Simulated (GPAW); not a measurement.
# Collinear magnetic orders of Mn3ZnC with GPAW, part 3 of 3

A self-consistent run ends on one state, which hangs on the start. Several orders of Mn3ZnC are started in GPAW and their energies compared.

GPAW 26.7.0; PBE; plane waves with GPAW's PAW setups, scalar-relativistic.

So far, largest spin moment in the augmentation sphere (μB): step 2 (run 1 (ferro +++)) 2.33; step 3 (start 2: antiferro q=(0,0,1/2) +-+-+-) 2.08; step 4 (order 3, typed as antiferro q=(0,1/2,1/2) +-+-+-) 2.48; step 5 (start 4: antiferro q=(0,0,1/2) +-+--+) 2.35; step 6 (run 5 (ferri ++-)) 2.48.

### 7. Run 6 (antiferro q=(1/2,1/2,1/2) +-+-+-)

Another pattern of signs weighs the neighbour shells otherwise.

This order needs a doubled cell of 10 atoms. Its mesh is chosen so that both cells sample the same points.

Contents of order6.py:

```python
import json
import numpy as np
from ase import Atoms
from ase.parallel import paropen, parprint
from gpaw import GPAW

atoms = Atoms(['Mn', 'Mn', 'Mn', 'Mn', 'Mn', 'Mn', 'Zn', 'Zn', 'C', 'C'],
    cell=[[7.751074, 0.0, 0.0],
         [3.875537, 3.875537, 0.0],
         [3.875537, 0.0, 3.875537]],
    scaled_positions=[[0.5, 0.5, 0.5],
         [0.0, 0.5, 0.5],
         [0.0, 0.5, 0.0],
         [0.5, 0.5, 0.0],
         [0.0, 0.0, 0.5],
         [0.5, 0.0, 0.5],
         [0.0, 0.0, 0.0],
         [0.5, 0.0, 0.0],
         [0.75, 0.5, 0.5],
         [0.25, 0.5, 0.5]],
    pbc=True,
    magmoms=[3.5, -3.5, 3.5, -3.5, 3.5, -3.5, 0.0, 0.0, 0.0, 0.0])
atoms.calc = GPAW(mode={'name': 'pw', 'ecut': 700},
    xc='PBE',
    kpts={'size': (4, 8, 8), 'gamma': True},
    occupations={'name': 'fermi-dirac', 'width': 0.05},
    convergence={'density': 1e-05, 'energy': 1e-05},
    maxiter=200,
    symmetry={'tolerance': 1e-4},
    txt='order6.txt')
e = atoms.get_potential_energy(force_consistent=True)
res = {'free_energy': e, 'energy_sigma0': atoms.get_potential_energy(), 'fermi_energy': atoms.calc.get_fermi_level()}
res['moments'] = atoms.get_magnetic_moments().tolist()
res['total'] = atoms.get_magnetic_moment()
parprint('site moments (muB):', np.round(res['moments'], 3))
parprint(f"total moment: {res['total']:.3f} muB")
parprint(f'free energy: {e:.6f} eV')
atoms.calc.write('order6.gpw')
with paropen('results.json', 'w') as f:
    json.dump(res, f)
```

On the command line:

```
$ OMP_NUM_THREADS=1 mpirun -n 4 gpaw python order6.py > order6.log
```

Output:

```text
site moments (muB): [ 1.882 -1.882  1.885 -1.886  1.885 -1.886 -0.004  0.004  0.     0.   ]
total moment: -0.000 muB
free energy: -78.839249 eV

--- order6.txt ---
Input parameters:
  mode=PW(ecut=700),
  convergence={'density': 1e-05, 'energy': 1e-05},
  kpts=MonkhorstPack(size=(4, 8, 8), gamma=True),
  maxiter=200,
  occupations=Occupations(name='fermi-dirac', width=0.05),
  symmetry=Symmetry(tolerance=0.0001),
[...]
|         56 |         7.485 |     1.000 |         7.485 |     1.000 |
[...]
|         66 |         9.752 |     0.000 |         9.752 |     0.000 |
|         67 |         9.753 |     0.000 |         9.753 |     0.000 |
|         68 |        10.061 |     0.000 |        10.061 |     0.000 |
|        ... |               |           |               |           |
|         77 |        12.831 |     0.000 |        12.831 |     0.000 |

No gap
No difference between direct/indirect transitions

[key lines of the parts left out:]
Free energy:     -78.839249
Converged in 22 steps
dipole moment: (-132.551143, -32.465327, -32.465327)  # |e|*Ang
Fermi level: 8.576
```

Wall time 17 min (4 MPI ranks of Arm Neoverse V1, shared host); peak memory 2.6 GiB.

Numbers from this step:

* magnetization: 0 μB
* final state: antiferromagnetic
* largest moment: 1.886 μB

It lies 46.1 meV a seeded atom over the first start, and its largest moment is 1.89 μB against 2.33 μB.

### 8. Order 7, typed as no spin polarisation

This run holds no moments, which gives a state to set the others against.

Contents of nospin.py:

```python
import json
import numpy as np
from ase import Atoms
from ase.parallel import paropen, parprint
from gpaw import GPAW

atoms = Atoms(['Mn', 'Mn', 'Mn', 'Zn', 'C'],
    cell=[[3.875537, 0.0, 0.0],
         [0.0, 3.875537, 0.0],
         [0.0, 0.0, 3.875537]],
    scaled_positions=[[0.0, 0.5, 0.5],
         [0.5, 0.5, 0.0],
         [0.5, 0.0, 0.5],
         [0.0, 0.0, 0.0],
         [0.5, 0.5, 0.5]],
    pbc=True)
atoms.calc = GPAW(mode={'name': 'pw', 'ecut': 700},
    xc='PBE',
    kpts={'size': (8, 8, 8), 'gamma': True},
    occupations={'name': 'fermi-dirac', 'width': 0.05},
    convergence={'density': 1e-05, 'energy': 1e-05},
    maxiter=200,
    symmetry={'tolerance': 1e-4},
    txt='nospin.txt')
e = atoms.get_potential_energy(force_consistent=True)
res = {'free_energy': e, 'energy_sigma0': atoms.get_potential_energy(), 'fermi_energy': atoms.calc.get_fermi_level()}
parprint(f'free energy: {e:.6f} eV')
atoms.calc.write('nospin.gpw')
with paropen('results.json', 'w') as f:
    json.dump(res, f)
```

On the command line:

```
$ OMP_NUM_THREADS=1 mpirun -n 4 gpaw python nospin.py > nospin.log
```

Output:

```text
free energy: -38.727029 eV

--- nospin.txt ---
Input parameters:
  mode=PW(ecut=700),
  convergence={'density': 1e-05, 'energy': 1e-05},
  kpts=MonkhorstPack(size=(8, 8, 8), gamma=True),
  maxiter=200,
  occupations=Occupations(name='fermi-dirac', width=0.05),
  symmetry=Symmetry(tolerance=0.0001),
  xc=XC(name='PBE')

Diagonalizing LCAO Hamiltonian
Converting LCAO to pw mode
   .---------.
  /|         |
[...]
|        ... |               |           |
|         22 |         5.901 |     2.000 |
|         23 |         5.901 |     2.000 |
|         24 |         5.901 |     2.000 |
|         25 |         6.361 |     2.000 |
[...]
|         35 |         9.492 |     0.000 |
|         36 |        12.773 |     0.000 |
|         37 |        12.773 |     0.000 |
|        ... |               |           |
|         40 |        15.916 |     0.000 |

No gap
No difference between direct/indirect transitions

[key lines of the parts left out:]
Free energy:     -38.727029
Converged in 12 steps
dipole moment: (-16.248570, -16.248570, -16.248570)  # |e|*Ang
Fermi level: 8.320
```

Run time: 25 s. Hardware: 4 MPI ranks; peak memory 0.85 GiB; 99 s of CPU time.

Numbers from this step:

- final state: non-magnetic (no spin polarisation)

It lies 277 meV a seeded atom over the first start.

### 9. Energies of the orders

These are free energies at a smearing of 0.05 eV, so its entropy term is in the differences. They are divided by the number of seeded atoms, so that cells of unlike size compare. Wavevectors q in the names are fractions of the reciprocal vectors of the first run's cell.

Orders:

```
                           start        final state  typed order kept  energy over the lowest (meV a seeded atom)  largest site moment (μB)  net moment (μB a primitive cell)  mesh matched  CPU time (s)
                       ferro +++      ferromagnetic               yes                                           0                     2.328                             6.908           yes         214.2
    antiferro q=(0,0,1/2) +-+-+-  antiferromagnetic               yes                                       46.41                     2.081                           2.16e-4           yes          2021
  antiferro q=(0,1/2,1/2) +-+-+-  antiferromagnetic               yes                                       37.49                     2.483                                 0           yes          5167
    antiferro q=(0,0,1/2) +-+--+  antiferromagnetic               yes                                       37.85                     2.347                                 0           yes          1824
                       ferri ++-      ferrimagnetic               yes                                       62.12                     2.477                            0.8469           yes         694.2
antiferro q=(1/2,1/2,1/2) +-+-+-  antiferromagnetic               yes                                       46.13                     1.886                                 0           yes          4077
            no spin polarisation       non-magnetic                 -                                         277                         0                                 0           yes         98.75
```

### 10. Results

```json
{"lowest state found": "ferromagnetic (typed ferro +++)", "largest site moment": "2.33 μB", "next state": "antiferromagnetic, 37.5 meV a seeded atom higher", "energy gained by spin polarisation": "277 meV a seeded atom"}
```

In words: The lowest state found is ferromagnetic, reached from the start ferro +++, with moments up to 2.33 μB. The next state costs 37 meV a seeded atom. Only 7 starts are shown; other collinear patterns, canted and longer-period orders are not.

[Logs and program files are shortened in this print: banners, set-up blocks, solver, clock and traceback lines can be left out without a mark of their own.]

[Logs are printed without paths, hosts, clocks, repeated set-up lines and the standing remarks that a program may print on its own settings, such as how far it seeks lower states.]

[Hosts, paths, dates, database ids (printed as entryN), source tags and the programs' standing remarks are cut or masked in the printed files.]

[Where a cell is said to come from a database of computed structures, the database is the Materials Project.]
